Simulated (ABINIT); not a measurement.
# Beyond one shot: CuCl (R3m), part 3 of 3

Aim: iterate the self-energy on CuCl (R3m) and follow the gap from cycle to cycle.

ABINIT 10.8.3; LDA and many-body steps on it, plane waves. Known limits of the many-body steps: not at the basis limit; d shell near the gap, gap tends to lie low; coarse k mesh.

So far. Step 10 (evGW, cycle 1): Against G0W0 in ABINIT (4×4×4 mesh, 49 bands, screening to 106.1 eV, Godby-Needs plasmon pole), the gap moves by +0.783 eV. Step 13 (evGW, cycle 2): Against the cycle before, the gap moves by +0.134 eV.

In doubt: a PseudoDojo file used here is known to give poor structures and forces, which bears on pressures, cells, forces and phonons.

## Step 14: Screening, 4×4×4 mesh, 49 bands, screening to 106.1 eV

This step: RPA screening on LDA, plane waves, norm-conserving pseudopotentials.

Input file run.abi:

```
acell 3*1.0 Angstrom
rprim 
  1.917158992637 1.106872260478 3.068559507900
  -1.917158992637 1.106872260478 3.068559507900
  -0.000000000000 -2.213744520957 3.068559507900
ntypat 2
znucl 29 17
natom 2
typat 1 2
xred 
  0.987294000000 0.987294000000 0.987294000000
  0.245706000000 0.245706000000 0.245706000000
pp_dirpath "pseudos"
pseudos "Cu.upf, Cl.upf"
ecut 38
ngkpt 4 4 4
nshiftk 1
shiftk 0 0 0
kptopt 1
chksymbreak 0
istwfk *1
occopt 1
irdwfk 1
optdriver 3
nband 49
ecuteps 3.9
inclvkb 2
awtr 1
symchi 1
gwcalctyp 10
mbpt_sciss 2.317 eV
nqptdm 1
qptdm 
  0 0 0
indata_prefix "in"
outdata_prefix "out"
tmpdata_prefix "tmp"
```

On the command line:

```
OMP_NUM_THREADS=1 mpirun -n 8 abinit run.abi > log
```

Numbers of over 12 decimals in the logs are rounded to 6 here.

The program printed:

```text
.Version 10.8.3 of ABINIT. v10.8.2 released Aug 2026.

 Symmetries : space group R3 m (#160); Bravais hR (rhombohedral)
[... echo of the input left out ...]
== DATASET  1 ==================================================================
-   mpi_nproc: 8, omp_nthreads: 1 (-1 if OMP is not activated)

--- !DatasetInfo
iteration_state: {dtset: 1, }
dimensions: {natom: 2, nkpt: 13, mband: 49, nsppol: 1, nspinor: 1, nspden: 1, mpw: 2970, }
cutoff_energies: {ecut:  38.0, pawecutdg:  -1.0, }
[...]
[... chi0 elements left out ...]
 For q-point:  0.000010 0.000020 0.000030
  dielectric constant =   6.9327
  dielectric constant without local fields =   7.2289

  Average fulfillment of the sum rule on Im[epsilon] for q-point    1 :     32.83  [%]
[... wings left out ...]
== END DATASET(S) ==============================================================
================================================================================

 -outvars: echo values of variables after computation  --------
           etotal      0.0000000000E+00
            nband          49
             nkpt          13
          spgroup         160
 [... the other variables as echoed above ...]

 Calculation completed.
```

Run time: 5.4 s. Hardware: 8 MPI ranks of Arm Neoverse N1, shared host; peak memory 0.76 GiB; 42 s of CPU time.

This step gave:

```yaml
eps_infinity_with_local_fields_on_this_mesh_along_the_program_s_q_direction: 6.933
the_same_without_local_fields: 7.229
plasma_frequency: 30.29 eV
plane_waves_in_the_screening_matrix: 113
```

This screening uses the functional's bands under a rigid shift, the mean opening of the cycle before.

## Step 15: Screening, 4×4×4 mesh, 49 bands, screening to 106.1 eV

This step: RPA screening on LDA from quasiparticle energies, plane waves, norm-conserving pseudopotentials.

Changes to run.abi since step 14:

```diff
@@ -29,7 +29,18 @@
 symchi 1
+irdqps 1
 gwcalctyp 10
-mbpt_sciss 2.317 eV
-nqptdm 1
+nqptdm 12
 qptdm 
-  0 0 0
+  0.2500000000 0.0000000000 0.0000000000
+  0.5000000000 0.0000000000 0.0000000000
+  0.2500000000 0.2500000000 0.0000000000
+  0.5000000000 0.2500000000 0.0000000000
+  -0.2500000000 0.2500000000 0.0000000000
+  0.5000000000 0.5000000000 0.0000000000
+  0.2500000000 0.2500000000 0.2500000000
+  0.5000000000 0.2500000000 0.2500000000
+  -0.2500000000 0.2500000000 0.2500000000
+  0.5000000000 0.5000000000 0.2500000000
+  -0.2500000000 0.5000000000 0.2500000000
+  0.5000000000 0.5000000000 0.5000000000
 indata_prefix "in"
```

Input file mrgscr.stdin:

```
2
merged
q0_SCR
out_SCR
1
```

On the command line:

```
OMP_NUM_THREADS=1 mpirun -n 8 abinit run.abi > log; mrgscr < mrgscr.stdin
```

The program printed:

```text
.Version 10.8.3 of ABINIT. v10.8.2 released Aug 2026.

 Symmetries : space group R3 m (#160); Bravais hR (rhombohedral)
[... echo of the input left out ...]
== DATASET  1 ==================================================================
-   mpi_nproc: 8, omp_nthreads: 1 (-1 if OMP is not activated)

--- !DatasetInfo
iteration_state: {dtset: 1, }
dimensions: {natom: 2, nkpt: 13, mband: 49, nsppol: 1, nspinor: 1, nspden: 1, mpw: 2970, }
cutoff_energies: {ecut:  38.0, pawecutdg:  -1.0, }
[...]
q-point number  1        q = ( 0.250000, 0.000000, 0.000000) [r.l.u.]
--------------------------------------------------------------------------------
[... chi0 elements left out ...]
  Average fulfillment of the sum rule on Im[epsilon] for q-point    2 :     45.41  [%]

--------------------------------------------------------------------------------
  q-point number  2        q = ( 0.500000, 0.000000, 0.000000) [r.l.u.]
--------------------------------------------------------------------------------
[... chi0 elements left out ...]
  Average fulfillment of the sum rule on Im[epsilon] for q-point    3 :     39.37  [%]

 [... 10 further q-points ...]
```

It took 26 s on 8 MPI ranks; peak memory 1.1 GiB; 3.4 min of CPU time.

This step gave:

```yaml
plasma_frequency: 30.29 eV
plane_waves_in_the_screening_matrix: 113
```

This screening reads the quasiparticle levels of the cycle before.

## Step 16: evGW, cycle 3

This step: evGW on LDA, plane waves, norm-conserving pseudopotentials.

Changes to run.abi since step 15:

```diff
@@ -23,12 +23,10 @@
 irdwfk 1
-optdriver 3
+optdriver 4
 nband 49
-ecuteps 3.9
-inclvkb 2
-awtr 1
-symchi 1
-irdqps 1
 gwcalctyp 10
-nqptdm 12
-qptdm 
+ecutsigx 38
+symsigma 1
+nkptgw 13
+kptgw 
+  0.0000000000 0.0000000000 0.0000000000
   0.2500000000 0.0000000000 0.0000000000
@@ -45,2 +43,20 @@
   0.5000000000 0.5000000000 0.5000000000
+bdgw 
+  6 17
+  6 17
+  6 17
+  6 17
+  6 17
+  6 17
+  6 17
+  6 17
+  6 17
+  6 17
+  6 17
+  6 17
+  6 17
+ecuteps 3.9
+irdscr 1
+ppmodel 1
+irdqps 1
 indata_prefix "in"
```

On the command line:

```
OMP_NUM_THREADS=1 mpirun -n 8 abinit run.abi > log
```

The program printed:

```text
.Version 10.8.3 of ABINIT. v10.8.2 released Aug 2026.

 Symmetries : space group R3 m (#160); Bravais hR (rhombohedral)
[... echo of the input left out ...]
== DATASET  1 ==================================================================
-   mpi_nproc: 8, omp_nthreads: 1 (-1 if OMP is not activated)

--- !DatasetInfo
iteration_state: {dtset: 1, }
dimensions: {natom: 2, nkpt: 13, mband: 49, nsppol: 1, nspinor: 1, nspden: 1, mpw: 2970, }
cutoff_energies: {ecut:  38.0, pawecutdg:  -1.0, }
[...]
.  kptgw no:  3; Maximum DeltaE = (   0.010  -0.001) for band index:  4
[...]
.  kptgw no: 12; Maximum DeltaE = (   0.010  -0.000) for band index:  4
.  kptgw no: 13; Maximum DeltaE = (   0.012  -0.000) for band index:  4

== END DATASET(S) ==============================================================
================================================================================

 -outvars: echo values of variables after computation  --------
           etotal      0.0000000000E+00
            nband          49
             nkpt          13
          spgroup         160
 [... the other variables as echoed above ...]

 Calculation completed.
```

The job ended after 76 s (8 MPI ranks; peak memory 2.1 GiB).

Numbers from this step:

* quasiparticle gap on the mesh: 2.486 eV
* gap of the density functional on the mesh: 0.3954 eV
* k of the valence top: 0, 0, 0
* k of the conduction bottom: 0, 0, 0
* least direct quasiparticle gap on the computed points: 2.486 eV

Against the cycle before, the gap moves by +0.031 eV.

## Step 17: Screening, 4×4×4 mesh, 49 bands, screening to 106.1 eV

This step: RPA screening on LDA, plane waves, norm-conserving pseudopotentials.

Input file run.abi:

```
acell 3*1.0 Angstrom
rprim 
  1.917158992637 1.106872260478 3.068559507900
  -1.917158992637 1.106872260478 3.068559507900
  -0.000000000000 -2.213744520957 3.068559507900
ntypat 2
znucl 29 17
natom 2
typat 1 2
xred 
  0.987294000000 0.987294000000 0.987294000000
  0.245706000000 0.245706000000 0.245706000000
pp_dirpath "pseudos"
pseudos "Cu.upf, Cl.upf"
ecut 38
ngkpt 4 4 4
nshiftk 1
shiftk 0 0 0
kptopt 1
chksymbreak 0
istwfk *1
occopt 1
irdwfk 1
optdriver 3
nband 49
ecuteps 3.9
inclvkb 2
awtr 1
symchi 1
gwcalctyp 10
mbpt_sciss 2.350 eV
nqptdm 1
qptdm 
  0 0 0
indata_prefix "in"
outdata_prefix "out"
tmpdata_prefix "tmp"
```

The program printed:

```text
.Version 10.8.3 of ABINIT. v10.8.2 released Aug 2026.

 Symmetries : space group R3 m (#160); Bravais hR (rhombohedral)
[... echo of the input left out ...]
== DATASET  1 ==================================================================
-   mpi_nproc: 8, omp_nthreads: 1 (-1 if OMP is not activated)

--- !DatasetInfo
iteration_state: {dtset: 1, }
dimensions: {natom: 2, nkpt: 13, mband: 49, nsppol: 1, nspinor: 1, nspden: 1, mpw: 2970, }
cutoff_energies: {ecut:  38.0, pawecutdg:  -1.0, }
[...]
[... chi0 elements left out ...]
 For q-point:  0.000010 0.000020 0.000030
  dielectric constant =   6.8862
  dielectric constant without local fields =   7.1814

  Average fulfillment of the sum rule on Im[epsilon] for q-point    1 :     32.87  [%]
[... wings left out ...]
== END DATASET(S) ==============================================================
================================================================================

 -outvars: echo values of variables after computation  --------
           etotal      0.0000000000E+00
            nband          49
             nkpt          13
          spgroup         160
 [... the other variables as echoed above ...]

 Calculation completed.
```

It took 5.8 s on 8 MPI ranks; peak memory 0.76 GiB; 46 s of CPU time.

This step gave:

```yaml
eps_infinity_with_local_fields_on_this_mesh_along_the_program_s_q_direction: 6.886
the_same_without_local_fields: 7.181
plasma_frequency: 30.29 eV
plane_waves_in_the_screening_matrix: 113
```

This screening uses the functional's bands under a rigid shift, the mean opening of the cycle before.

## Step 18: Screening, 4×4×4 mesh, 49 bands, screening to 106.1 eV

This step: RPA screening on LDA from quasiparticle energies, plane waves, norm-conserving pseudopotentials.

Changes to run.abi since step 17:

```diff
@@ -29,7 +29,18 @@
 symchi 1
+irdqps 1
 gwcalctyp 10
-mbpt_sciss 2.350 eV
-nqptdm 1
+nqptdm 12
 qptdm 
-  0 0 0
+  0.2500000000 0.0000000000 0.0000000000
+  0.5000000000 0.0000000000 0.0000000000
+  0.2500000000 0.2500000000 0.0000000000
+  0.5000000000 0.2500000000 0.0000000000
+  -0.2500000000 0.2500000000 0.0000000000
+  0.5000000000 0.5000000000 0.0000000000
+  0.2500000000 0.2500000000 0.2500000000
+  0.5000000000 0.2500000000 0.2500000000
+  -0.2500000000 0.2500000000 0.2500000000
+  0.5000000000 0.5000000000 0.2500000000
+  -0.2500000000 0.5000000000 0.2500000000
+  0.5000000000 0.5000000000 0.5000000000
 indata_prefix "in"
```

mrgscr.stdin is that of step 15.

On the command line:

```
OMP_NUM_THREADS=1 mpirun -n 8 abinit run.abi > log; mrgscr < mrgscr.stdin
```

The program printed:

```text
.Version 10.8.3 of ABINIT. v10.8.2 released Aug 2026.

 Symmetries : space group R3 m (#160); Bravais hR (rhombohedral)
[... echo of the input left out ...]
== DATASET  1 ==================================================================
-   mpi_nproc: 8, omp_nthreads: 1 (-1 if OMP is not activated)

--- !DatasetInfo
iteration_state: {dtset: 1, }
dimensions: {natom: 2, nkpt: 13, mband: 49, nsppol: 1, nspinor: 1, nspden: 1, mpw: 2970, }
cutoff_energies: {ecut:  38.0, pawecutdg:  -1.0, }
[...]
q-point number  1        q = ( 0.250000, 0.000000, 0.000000) [r.l.u.]
--------------------------------------------------------------------------------
[... chi0 elements left out ...]
  Average fulfillment of the sum rule on Im[epsilon] for q-point    2 :     45.48  [%]

--------------------------------------------------------------------------------
  q-point number  2        q = ( 0.500000, 0.000000, 0.000000) [r.l.u.]
--------------------------------------------------------------------------------
[... chi0 elements left out ...]
  Average fulfillment of the sum rule on Im[epsilon] for q-point    3 :     39.41  [%]

 [... 10 further q-points ...]
```

Run time: 31 s. Hardware: 8 MPI ranks; peak memory 1.1 GiB.

Numbers from this step:

| Quantity | Value |
| --- | --- |
| plasma frequency | 30.29 eV |
| plane waves in the screening matrix | 113 |

This screening reads the quasiparticle levels of the cycle before.

## Step 19: evGW, cycle 4

This step: evGW on LDA, plane waves, norm-conserving pseudopotentials.

Changes to run.abi since step 18:

```diff
@@ -23,12 +23,10 @@
 irdwfk 1
-optdriver 3
+optdriver 4
 nband 49
-ecuteps 3.9
-inclvkb 2
-awtr 1
-symchi 1
-irdqps 1
 gwcalctyp 10
-nqptdm 12
-qptdm 
+ecutsigx 38
+symsigma 1
+nkptgw 13
+kptgw 
+  0.0000000000 0.0000000000 0.0000000000
   0.2500000000 0.0000000000 0.0000000000
@@ -45,2 +43,20 @@
   0.5000000000 0.5000000000 0.5000000000
+bdgw 
+  6 17
+  6 17
+  6 17
+  6 17
+  6 17
+  6 17
+  6 17
+  6 17
+  6 17
+  6 17
+  6 17
+  6 17
+  6 17
+ecuteps 3.9
+irdscr 1
+ppmodel 1
+irdqps 1
 indata_prefix "in"
```

On the command line:

```
OMP_NUM_THREADS=1 mpirun -n 8 abinit run.abi > log
```

The program printed:

```text
.Version 10.8.3 of ABINIT. v10.8.2 released Aug 2026.

 Symmetries : space group R3 m (#160); Bravais hR (rhombohedral)
[... echo of the input left out ...]
== DATASET  1 ==================================================================
-   mpi_nproc: 8, omp_nthreads: 1 (-1 if OMP is not activated)

--- !DatasetInfo
iteration_state: {dtset: 1, }
dimensions: {natom: 2, nkpt: 13, mband: 49, nsppol: 1, nspinor: 1, nspden: 1, mpw: 2970, }
cutoff_energies: {ecut:  38.0, pawecutdg:  -1.0, }
[...]
.  kptgw no:  3; Maximum DeltaE = (  -0.004   0.000) for band index:  1
[...]
.  kptgw no: 12; Maximum DeltaE = (  -0.004  -0.000) for band index: 12
.  kptgw no: 13; Maximum DeltaE = (   0.002  -0.000) for band index:  2

== END DATASET(S) ==============================================================
================================================================================

 -outvars: echo values of variables after computation  --------
           etotal      0.0000000000E+00
            nband          49
             nkpt          13
          spgroup         160
 [... the other variables as echoed above ...]

 Calculation completed.
```

Elapsed: 79 s, on 8 MPI ranks; peak memory 2.1 GiB.

This step gave:

```yaml
quasiparticle_gap_on_the_mesh: 2.493 eV
gap_of_the_density_functional_on_the_mesh: 0.3954 eV
k_of_the_valence_top: 0, 0, 0
k_of_the_conduction_bottom: 0, 0, 0
least_direct_quasiparticle_gap_on_the_computed_points: 2.493 eV
```

Against the cycle before, the gap moves by +0.007 eV.

## Step 20: The runs together

Times are wall times on 8 MPI ranks of Arm Neoverse N1, shared host, good to a factor of about two. A run's time includes the screening step that it read.

```tsv
run	mesh	bands	screening cutoff (eV)	DFT gap (eV)	gap on the mesh (eV)	direct (eV)	ε∞ used	time
G0W0	4×4×4	49	106.1	0.395	1.538	1.538	23.79	48 s
evGW0, cycle 1	4×4×4	49	106.1	0.395	1.857	1.857	23.79	2 min
evGW0, cycle 2	4×4×4	49	106.1	0.395	1.779	1.779	23.79	2 min
evGW0, cycle 3	4×4×4	49	106.1	0.395	1.781	1.781	23.79	2 min
evGW, cycle 1	4×4×4	49	106.1	0.395	2.321	2.321	8.31	1.8 min
evGW, cycle 2	4×4×4	49	106.1	0.395	2.455	2.455	7.15	1.7 min
evGW, cycle 3	4×4×4	49	106.1	0.395	2.486	2.486	6.93	1.8 min
evGW, cycle 4	4×4×4	49	106.1	0.395	2.493	2.493	6.89	1.9 min
```

## Step 21: Results

* G0W0: 1.538 eV
* evGW0, cycle 1: 1.857 eV
* evGW0, cycle 2: 1.779 eV
* evGW0, cycle 3: 1.781 eV
* evGW, cycle 1: 2.321 eV
* evGW, cycle 2: 2.455 eV
* evGW, cycle 3: 2.486 eV
* evGW, cycle 4: 2.493 eV
* known limits: not at the basis limit; d shell near the gap, gap tends to lie low; coarse k mesh

**Reading.** Only the bands that the input lists are updated; the others, empty or deep, keep the functional's energies or take a rigid shift. The evGW loop starts from the last levels of evGW0, so its cycles and time come on top of those. evGW0 ends at 1.78 eV, +0.24 eV from G0W0, after 3 cycles that took 3.9 min beside the first screening; the last moved the gap by 0.002 eV. evGW ends at 2.49 eV, +0.96 eV from G0W0, after 4 cycles that took 7.3 min beside the first screening; the last moved the gap by 0.007 eV. The first cycle of evGW0 takes the full correction, without the factor Z, so it overshoots the one-shot value. Bands and cutoff are finite, so the gap is not at the basis limit. The miss can reach some tenths of an eV and take either sign; the mesh is an error of its own. The 4×4×4 mesh is coarse for this cell, which bears on the long-range parts of exchange and screening. In the updated screening the q = 0 part is built from Kohn-Sham bands under a rigid shift, the other q from the quasiparticle levels. A d shell, filled or nearly so, lies near the gap. One-shot GW converges very slowly in bands there, not always from below, and on a semilocal start the gap tends to come out low; starts rich in exact exchange can overshoot instead.

[Paths, hosts, dates, memory and timing lines, banners, echoed tables and standing remarks are left out of the program output.]

[Logs are printed without paths, hosts, clocks, repeated set-up lines and the standing remarks that a program may print on its own settings, such as how far it seeks lower states.]

[Runs of the session that timed out or met a known fault of the program may be left out.]

[Hosts, paths, dates, database ids (printed as entryN), source tags and the programs' standing remarks are cut or masked in the printed files.]

[G0W0 gaps are taken among the corrected bands and points alone; a level outside them can change the order at an edge.]

[Where the unnamed code stands beside ABINIT at settings called matched, ABINIT's density can come from a denser mesh and the files from another edition; pairs whose starting gaps differed by over 0.03 eV were left out, so agreement reads better than it is.]
